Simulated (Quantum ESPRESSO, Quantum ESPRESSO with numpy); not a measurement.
# Band extrema and thermoelectric coefficients of GaAs, part 7 of 7

Wanted: the gap, valleys, effective masses and constant-relaxation-time transport of GaAs.

Quantum ESPRESSO 7.5; DFT PBEsol, scalar-relativistic, plane waves, GBRV ultrasoft pseudopotentials.

So far. Step 6 (Bands along a path): On this path the gap is direct, 0.44 eV, with the valence top at Γ and the conduction bottom at Γ. Step 9 (Curvature at the band edges): The refined gap is 0.442 eV, within a few meV of the value on the ground-state mesh. The valence top is threefold here, which spin–orbit coupling would split.

## 10. Transport from the interpolated bands

The bands are interpolated by star functions and summed on a fine mesh. With rigid bands and one relaxation time τ, the Seebeck coefficient is free of τ and the conductivities scale with it.

This step: DFT PBEsol, scalar-relativistic, plane waves, GBRV ultrasoft pseudopotentials (Quantum ESPRESSO with numpy post-processing).

This step gave:

| Item | Value |
| --- | --- |
| hole density-of-states mass at 300 K | 1.1 m_e, all valleys |
| electron density-of-states mass at 300 K | 0.0452 m_e, all valleys; rough where light |
| gap used | 0.4419 eV |

Rigid bands, constant relaxation time; rows that the mesh does not resolve are left out; x, y and z agree. Transport, by row:

```
T (K)  doping (cm^-3, + holes)  mu - E_VBM (eV)  S x (uV/K)  sigma/tau x (1/(Ω m s))  kappa_e/tau x (W/(m K s))  S² sigma/tau x (W/(m K² s))  R_H, B along z (cm³/C)  Lorenz number (1e-8 V²/K²)  conductivity mass (m_e)  minority/majority carriers  mean S with tau ~ 1/DOS (uV/K)
  300                 -1.00e21            1.347       -29.6                  1.35e20                    9.99e14                      1.19e11                 -0.0051                        2.46                    0.208                    6.80e-25                            17.7
  300                 -3.00e20            1.128         -42                  5.19e19                    3.67e14                      9.18e10                 -0.0179                        2.35                    0.163                    1.10e-20                           -18.8
  300                 -1.00e20            1.007       -69.4                  2.10e19                    1.53e14                      1.01e11                 -0.0586                        2.44                    0.134                    3.50e-18                            22.3
  300                  1.00e17           0.1466       735.9                  7.28e15                    4.60e10                       3.94e9                    82.4                         2.1                    0.387                     2.60e-5                           629.3
  300                  1.00e18           0.0868       538.2                  7.29e16                    4.43e11                      2.11e10                    8.24                        2.02                    0.386                     2.60e-7                           466.3
  300                  3.00e18           0.0578         444                  2.20e17                    1.33e12                      4.33e10                    2.74                        2.02                    0.385                     2.80e-8                           373.1
  300                  1.00e19           0.0247       342.2                  7.39e17                    4.44e12                      8.65e10                   0.808                           2                    0.381                     2.40e-9                           273.6
  300                  3.00e19          -0.0089       252.4                  2.27e18                    1.33e13                      1.45e11                   0.257                        1.96                    0.372                    2.10e-10                           191.3
  300                  1.00e20           -0.056       158.9                  7.95e18                    4.47e13                      2.01e11                  0.0694                        1.87                    0.354                    1.00e-11                           122.7
  300                  3.00e20          -0.1259        79.5                  2.44e19                    1.53e14                      1.54e11                  0.0204                        2.09                    0.347                    2.30e-13                            58.8
  300                  1.00e21           -0.282        36.9                  7.20e19                    5.19e14                      9.80e10                 0.00563                         2.4                    0.392                    1.70e-16                              19
  600                 -1.00e21            1.329       -57.2                  1.32e20                    1.98e15                      4.30e11                -0.00518                         2.5                    0.214                    6.30e-13                            13.1
  600                 -3.00e20            1.115       -82.6                  5.05e19                    7.12e14                      3.45e11                 -0.0181                        2.35                    0.167                    1.30e-10                            -8.5
  600                 -1.00e20           0.9825      -117.3                  2.03e19                    3.22e14                      2.79e11                 -0.0601                        2.65                    0.139                     5.20e-9                            67.7
  600                 -3.00e19           0.8633      -110.3                  8.18e18                    1.77e14                      9.96e10                   -0.22                        3.61                    0.103                     1.70e-7                            38.5
  600                  1.00e17           0.3249        -112                  5.32e16                    9.03e12                       6.67e8                   -45.6                        28.3                        -                        0.42                          -345.9
  600                  1.00e18           0.2335       521.8                  8.57e16                    6.24e12                      2.33e10                    2.39                        12.1                    0.333                       0.013                          -379.4
  600                  3.00e18            0.177       512.6                  2.36e17                    4.36e12                      6.20e10                    2.07                        3.08                    0.359                      0.0014                           -24.9
  600                  1.00e19           0.1136         420                  7.79e17                    8.58e12                      1.37e11                    0.67                        1.84                    0.362                     1.30e-4                           297.4
  600                  3.00e19           0.0534         327                  2.34e18                    2.44e13                      2.51e11                   0.222                        1.73                    0.361                     1.30e-5                           272.5
  600                  1.00e20          -0.0205       225.9                  7.86e18                    8.32e13                      4.01e11                  0.0646                        1.76                    0.359                     9.60e-7                           184.9
  600                  3.00e20          -0.1096       139.2                  2.34e19                    2.70e14                      4.53e11                  0.0203                        1.92                    0.362                     5.70e-8                           104.7
  600                  1.00e21          -0.2735        71.5                  7.13e19                    9.65e14                      3.64e11                 0.00559                        2.25                    0.395                    7.20e-10                            40.7
  900                 -3.00e20            1.089      -121.3                  4.82e19                    1.06e15                      7.10e11                 -0.0186                        2.44                    0.175                     4.80e-7                            22.8
  900                 -1.00e20           0.9422      -158.6                  1.93e19                    4.98e14                      4.84e11                 -0.0622                        2.87                    0.146                     9.50e-6                            51.3
  900                 -3.00e19            0.801      -165.2                  7.56e18                    2.61e14                      2.06e11                  -0.231                        3.83                    0.112                     2.00e-4                            -2.3
  900                 -1.00e19           0.6663      -162.1                  3.36e18                    1.17e14                      8.82e10                  -0.696                        3.86                   0.0843                      0.0033                           -66.4
  900                 -1.00e18           0.4559      -195.7                  6.88e17                    4.90e13                      2.63e10                   -3.97                        7.92                        -                        0.34                          -177.6
  900                 -1.00e17           0.4145      -153.9                  4.88e17                    5.93e13                      1.16e10                   -5.14                        13.5                        -                         0.9                          -210.2
  900                  1.00e17           0.4054        -136                  4.57e17                    6.23e13                       8.45e9                   -5.31                        15.2                        -                         0.9                          -218.3
  900                  1.00e18            0.368       -18.5                  3.71e17                    7.43e13                       1.28e8                    -5.1                        22.3                        -                        0.36                          -251.6
  900                  3.00e18           0.3102       246.1                  3.77e17                    7.48e13                      2.29e10                   -1.87                          22                        -                       0.085                            -292
  900                  1.00e19           0.2221         418                  8.13e17                    4.51e13                      1.42e11                   0.363                        6.16                     0.35                      0.0092                          -242.6
  900                  3.00e19           0.1348       367.9                  2.31e18                    4.73e13                      3.12e11                   0.198                        2.28                    0.367                       0.001                            72.7
  900                  1.00e20            0.032       271.3                  7.62e18                    1.25e14                      5.61e11                  0.0613                        1.82                     0.37                     8.10e-5                           198.5
  900                  3.00e20          -0.0798       183.1                  2.25e19                    3.83e14                      7.54e11                  0.0198                        1.89                    0.376                     6.40e-6                           138.4
  900                  1.00e21          -0.2588       103.5                  7.00e19                    1.34e15                      7.51e11                 0.00548                        2.13                    0.402                     1.90e-7                            64.3
```

Mean of the diagonal. The Seebeck coefficient by p-type doping:

```
p-type doping (cm^-3)  300 K (μV/K)  600 K (μV/K)  900 K (μV/K)
               1.0e17           736          -112          -136
               1.0e18           538           522         -18.5
               3.0e18           444           513           246
               1.0e19           342           420           418
               3.0e19           252           327           368
               1.0e20           159           226           271
               3.0e20          79.5           139           183
               1.0e21          36.9          71.5           104
```

Table of density of states by energy, zero at the valence-band maximum; read off at these points:

```
energy (eV)  density of states (states/eV/cell)
      -1.50                                1.35
      -1.40                                1.38
      -1.30                                1.24
      -1.20                                1.26
      -1.10                                1.10
      -1.00                               0.814
      -0.94                                0.83
      -0.90                               0.716
      -0.80                               0.606
      -0.70                               0.540
      -0.60                               0.459
      -0.50                               0.366
      -0.40                               0.339
      -0.30                               0.277
      -0.20                               0.196
      -0.10                               0.139
       0.00                               0.014
       0.10                                   0
       0.20                                   0
       0.30                                   0
       0.40                                   0
       0.50                                   0
       0.60                             0.00400
       0.70                             0.00100
       0.80                               0.004
       0.90                               0.003
       1.00                               0.058
       1.10                               0.064
       1.20                               0.124
       1.30                               0.144
       1.40                               0.282
       1.50                               0.472
       1.60                               0.616
       1.70                               0.717
       1.80                               0.837
       1.90                               0.924
       1.92                                1.06
```

The hot, lightly doped rows show conduction by both carriers. Its onset is set by the gap, which a semilocal level does not get right.

Settings: bands on 18×18×18 points, 1247 star functions (5 a point), sums on 108×108×108; no shift of the gap.

The thermal density-of-states mass of electrons, 0.045 mₑ, differs from 0.026 mₑ from the curvature and the valley count: the sum on the mesh is rough for so light a band.

## 11. Outcome

```yaml
gap: 0.442 eV, direct
valence_band_maximum: Γ
conduction_band_minimum: Γ
electron_masses_m: 0.0262, 0.0262, 0.0262
hole_masses_along_100_from_the_top_branch_down_m: 0.34, 0.34, 0.026
hole_masses_along_111_from_the_top_branch_down_m: 0.8, 0.8, 0.024
seebeck_coefficient_at_300_k_p_type_1e19_cm_minus3_x_y_z: 342, 342, 342 µV/K
```

**Reading.** GaAs has a direct gap of 0.44 eV at this level, from Γ to Γ, with conductivity masses of 0.026 mₑ (from the curvature) for electrons and 0.39 mₑ (thermal average) for holes. The conduction valley is nearly isotropic. It turns non-parabolic quickly (2.2 per eV), so the mass rises with filling. The valence top is 3-fold degenerate, so holes have several branches whose masses depend on direction. Spin–orbit coupling, left out here, would split a branch off, which lowers the hole density of states and the p-type Seebeck coefficient. At 1e20 cm⁻³ and 300 K the power factor over τ is larger for holes, by a factor of 2.0; equal relaxation times are assumed, which favours heavy bands. At low doping and high temperature, carriers excited across this gap cut the Seebeck coefficient and raise the Lorenz number. In a two-band k·p picture mₑ/m* = 1 + E_P/E_g, which gives a Kane energy of 16 eV: the mass scales with the gap, so a level that opens the gap makes the electrons heavier. Between 1e17 and 1e18 cm⁻³ the Seebeck coefficient of holes falls by 198 µV/K, the (k/e) ln 10 = 198 µV/K a decade of a non-degenerate gas. Semilocal functionals usually give gaps that are too small, and light masses that are too light along with them. Spin–orbit coupling is left out, which can shift and split bands of the heavier elements.

Comparison with the measured values:

| quantity | measured | PBEsol GBRV ultrasoft, Quantum ESPRESSO |
| --- | --- | --- |
| lattice constant a (Å) | 5.653 | 5.656 (+0.1 %) |
| band gap (direct gap) (eV) | 1.418 | 0.44 (-0.98 eV) |

Measured values from pmc:9457441 (2022) and arxiv:0805.2212 (2008).

Verdict: The lattice constant a is off by +0.1 %: good agreement. The band gap is off by -0.98 eV: a clear miss. Local and semilocal functionals usually give gaps below the measured ones. An optical gap can lie under the band gap by the exciton's binding. Zero-point and thermal motion shift the measured gap. The grades are ours: good and fair within 0.7 and 1.5 % for the lattice constant a. Zero-point motion and thermal expansion are not in the computed lattice constants.

Measured cost of this study's runs, whether or not they are used above (Quantum ESPRESSO's pw.x, PBEsol, GaAs, 2 atoms, cutoff 45 Ry), all on 4 MPI ranks of Arm Neoverse V1, shared host:

| run | k-mesh | dense mesh | runs | wall time |
| --- | --- | --- | --- | --- |
| SCF | 6×6×6 | – | 1 | 4.4 s |
| cell relaxation | 10×10×10 | – | 1 | 40 s |
| SCF | 10×10×10 | – | 1 | 12 s |
| states at fixed density | 18×18×18 | 18×18×18 | 1 | 26 s |
| bands at fixed density | – | – | 4 | 4.2 to 34 s each |

Each time is that of one step. Some steps read the files of earlier runs, which need not all be listed here.

[Launcher and loader lines and one remark on files are left out of these logs.]

[Logs are printed without paths, hosts, clocks, repeated set-up lines and the standing remarks that a program may print on its own settings, such as how far it seeks lower states.]

[Hosts, paths, dates, database ids (printed as entryN), source tags and the programs' standing remarks are cut or masked in the printed files.]
